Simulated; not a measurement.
# Charge state −2 of Al_P in AlPO4 (P3_121), part 2 of 2

One charge state (−2) of a antisite in AlPO4 (P3_121), run in a cell of 72 host atoms with 1 P taken out and 1 Al put in.

Plane-wave PAW DFT, PBEsol; relaxation and single points of a defect supercell at fixed charge in a uniform background.

So far: The structure; Relaxation, PBEsol.

### Step 3. Levels and charges at this geometry

Level of this step: plane-wave PAW DFT, PBEsol; single point of a charged defect supercell on the structure relaxed with PBEsol.

The relaxed structure is kept and the sampling changed to a 2×2×2 shifted mesh. This run also reports how far each state near the gap is spread.

The sampling is now a 2×2×2 shifted mesh.

The input, qm2.point/input.yaml:

```yaml
crystal:
  checkpoint: "../qm2.relax.run"
  host: checkpoint
total_charge: -2
basis:
  ecutwfc: 420
  xc_grid: 2
hamiltonian:
  xc: pbesol
kpoints:
  mp_grid: { grid: [2, 2, 2], shift: [0.5, 0.5, 0.5] }
scf:
  occupations: { method: fermi_dirac, width: 0.01 }
  max_iter: 60
output:
  forces: true
  eigenvalues: true
  charged_corrections:
    epsilon: [2.41, 2.41, 2.45]
    static_epsilon: 4.71
    defect_position: [0.26634, 0.26634, 0.5]
  eigenstates: { localisation: true }
  populations: true
checkpoint:
  read: "../qm2.relax.run"
  write: "../qm2.point.run"
  compress: false
  write_wavefunctions: false
  write_every: 100000
```

The run is started by

```bash
$ dft run input.yaml --threads 4 --pin off --max-ram 7536MiB --backend cpu --events-out ev --progress --plain --runs-dir out
```

Numbers of over 12 decimals in the logs are rounded to 6 here.

Output:

```text
[...]
crystal.checkpoint: the structure is that of <dir>, a `relax` run, at its step 7: its result, under pbesol at a charge of -2 e; 72 atoms read, 0 with a starting moment; crystal.structure_sha256 for this input is
[...]
Crystal: 72 atoms, lattice volume = 946.487 Å³
Basis set: ecut = 420 eV, 18493 PW (Γ), exchange–correlation on 144×144×150 points (8 copies of the dense FFT grid, shifted against one another)
Bands: 264, of which v1, the nominal top of the filled ones, is band 192 counted from 1 (191 counted from 0)
Symmetry: 1 space group operations
[...]
k-points: 4 of 8 (time reversal used)
[...]
SCF iter   5: F=-41939.539713 eV  HF=-41939.539713 eV  |F-HF|=1.13e-8  |Δ(HF+E_count)|=   6.83e-8  Δρ=2.22e-6  dr2=4.39e-8  ethr=2.60e-11  ⟨swp⟩=9.8  Hψ=3978  notcnv=0
SCF 1 converged in 5 iterations: F = -41939.539713 eV  dr2 = 4.39e-8
[...]
SCF converged after 5 iterations
Free energy (F): -41939.539713 eV
[...]
Internal energy: -41939.539713 eV  (E = F + TS)
E sigma→0 (E₀):  -41939.539713 eV
Fermi energy:    5.836081 eV
[...]
--- Forces (eV/Å), atoms counted from 1 ---
  atom   1  Al    -0.00206809     0.00719159    -0.00078187
  atom   2  Al     0.00561326     0.00110308    -0.00162923
  [... 3 atoms left out ...]
  atom   6  Al    -0.00324619    -0.01260675    -0.00048822
  [... 1 atom left out ...]
  atom   8  O     -0.00512608     0.00758518    -0.00647766
  [... 1 atom left out ...]
  atom  10  O      0.00744282    -0.00517479     0.00595723
  [... 2 atoms left out ...]
  atom  13  O      0.00350827    -0.00560708     0.00581757
  [... 4 atoms left out ...]
  atom  18  O     -0.00681993    -0.00299504    -0.00615666
  atom  19  Al     0.00481253    -0.00245183    -0.00083862
  [... 6 atoms left out ...]
  atom  26  O     -0.00269842    -0.00214716     0.00372618
  [... 11 atoms left out ...]
  atom  38  Al    -0.00373580     0.00431209     0.00123788
  [... 34 atoms left out ...]
  max |Σ_I F_I| component: 1.08e-4 eV/Å
--- Charged-cell corrections in eV (Makov–Payne, q = -2.000 e, ε = [2.410, 2.410, 2.450] of the electrons, 4.710 with the ions) ---
[...]
E_corr1          = +3.429954  (monopole, q²α_M/2ε̄L, of the cell on which ε is isotropic)
  F Makov-Payne    = n/a  (the rows are of the electrons' constant alone; dft place-levels tells what screens the charge)
[...]
--- Band table (eV) ---
[...]
[... further k-points left out ...]
--- Löwdin populations: 72 sites ---
  site symbol       q [e]
     0     Al      1.6714
     1     Al      1.6713
  [... 3 atoms left out ...]
     5     Al      1.7204
  [... 1 atom left out ...]
     7      O      6.9004
  [... 1 atom left out ...]
     9      O      6.9005
  [... 2 atoms left out ...]
    12      O      6.9087
  [... 4 atoms left out ...]
    17      O      6.9088
    18     Al      1.6703
  [... 6 atoms left out ...]
    25      O      6.7819
  [... 11 atoms left out ...]
    37     Al      1.6705
  [... 34 atoms left out ...]
  spilling = 0.014276 (of n_electrons = 384.000000)
```

It took 75 s on 4 threads of Arm Neoverse V1, shared host; peak memory 4.4 GiB; 4.8 min of CPU time.

Under PBEsol at a 2×2×2 shifted mesh the largest force component on this structure is 0.02 eV/Å.

From eigenstates.tsv, first k-point; energies on the run's zero. The participation number counts the atoms that a state is spread over, of 72; bands count from 0.

```csv
spin,band,energy (eV),occupation,participation,largest share on,share
both,186,2.677,2.00,5.0,O10,0.29
both,187,2.778,2.00,5.3,O10,0.28
both,188,3.016,2.00,4.8,O18,0.29
both,189,3.335,2.00,5.1,O8,0.25
both,190,3.442,2.00,5.0,O10,0.25
both,191,3.732,2.00,3.8,O13,0.34
both,192,8.338,0.00,63.9,O61,0.02
both,193,9.014,0.00,55.2,O30,0.04
both,194,9.031,0.00,51.4,Al3,0.04
both,195,9.218,0.00,58.8,O66,0.03
both,196,9.648,0.00,53.5,O44,0.04
```

Under PBEsol at the first k-point of a 2×2×2 shifted mesh, the highest filled state is spread over 4 of 72 atoms, and the lowest empty one, 4.61 eV above it, is spread over 64 of 72 atoms.

Valence electrons by atom (Löwdin), nearest atoms first, with the excess over far atoms of the same element, which can also hold differences between inequivalent host sites (the log counts sites from 0):

```csv
atom,distance from the centre (Å),electrons,excess
Al6,0.20,1.720,0.097
O13,1.64,6.909,0.110
O18,1.65,6.909,0.110
O10,1.86,6.900,0.102
O8,1.87,6.900,0.102
Al1,2.97,1.671,0.048
Al2,2.98,1.671,0.048
Al38,3.11,1.670,0.047
```

From the caveats of place-levels on the PBEsol run of this state at a 2×2×2 shifted mesh, each cut to its opening words:

- charge −2: it parts from the run at its places by a charge that spreads by about 2.4 Å along one vector (1.9 Å or more is wide), by its potential at epsilon [2.41, 2.41, [...]
- charge −2: its alignment with the host at atomic sites is doubtful: the mean over the far sites moves by -0.1456 eV from their farther parts to their nearer, more than [...]
- charge −2: its displacements don't fall off away from the defect: farther atoms stand 0.073 Å off the host's places

### Step 4. Results

```
charge                                                                 : −2
total moment                                                           : none, the run has no spin polarisation
energy gained in the first finished relaxation of this state as set up : 6.91 eV, from the randomly displaced start
largest displacement from the ideal sites                              : 0.44 Å
neighbours of Al6                                                      : O 1.75, O 1.75, O 1.75, O 1.75, Al 3.05, Al 3.05, Al 3.07, Al 3.07 Å
move of Al6 off its site                                               : 0.19 Å
highest filled state at the first k-point                              : spread over 4 of 72 atoms
lowest empty state at the first k-point                                : 4.61 eV above it, spread over 64 of 72 atoms
```

At charge −2 the cell relaxes by 6.91 eV from its start (a figure that depends in part on that start) in its first finished relaxation; after the last one (PBEsol) atoms stand up to 0.44 Å from the ideal sites; at the first k-point the highest filled state is spread over 4 of 72 atoms and the lowest empty one lies 4.61 eV above it. place-levels (PBEsol) holds charge −2 at 0 μB, and puts (−1/−2) at 2.54 eV above the valence top, with a gap of 5.66 eV. The energy fell by 6.907 eV from the randomly displaced start; against the sites as typed, O8 ends farthest off, by 0.44 Å, once the mean shift is taken out. Against a neutral run at the same places, place-levels reads the difference in charge as wide (2.41 Å where it is widest against the cell, wide from 1.91 Å); the carrier so read can be that of either run. Limits: PBEsol makes the gap too small and tends to spread out bound carriers.

[Logs are printed without paths, hosts, clocks, repeated set-up lines and the standing remarks that a program may print on its own settings, such as how far it seeks lower states.]

[Hosts, paths, dates, database ids (printed as entryN), source tags and the programs' standing remarks are cut or masked in the printed files.]

[A defect's name tells the site on which it was built; relaxed atoms can leave that site.]

[For some hosts the program warned that the k-mesh of the response run may be too coarse for force constants and the static dielectric constant; such warnings are not shown here.]
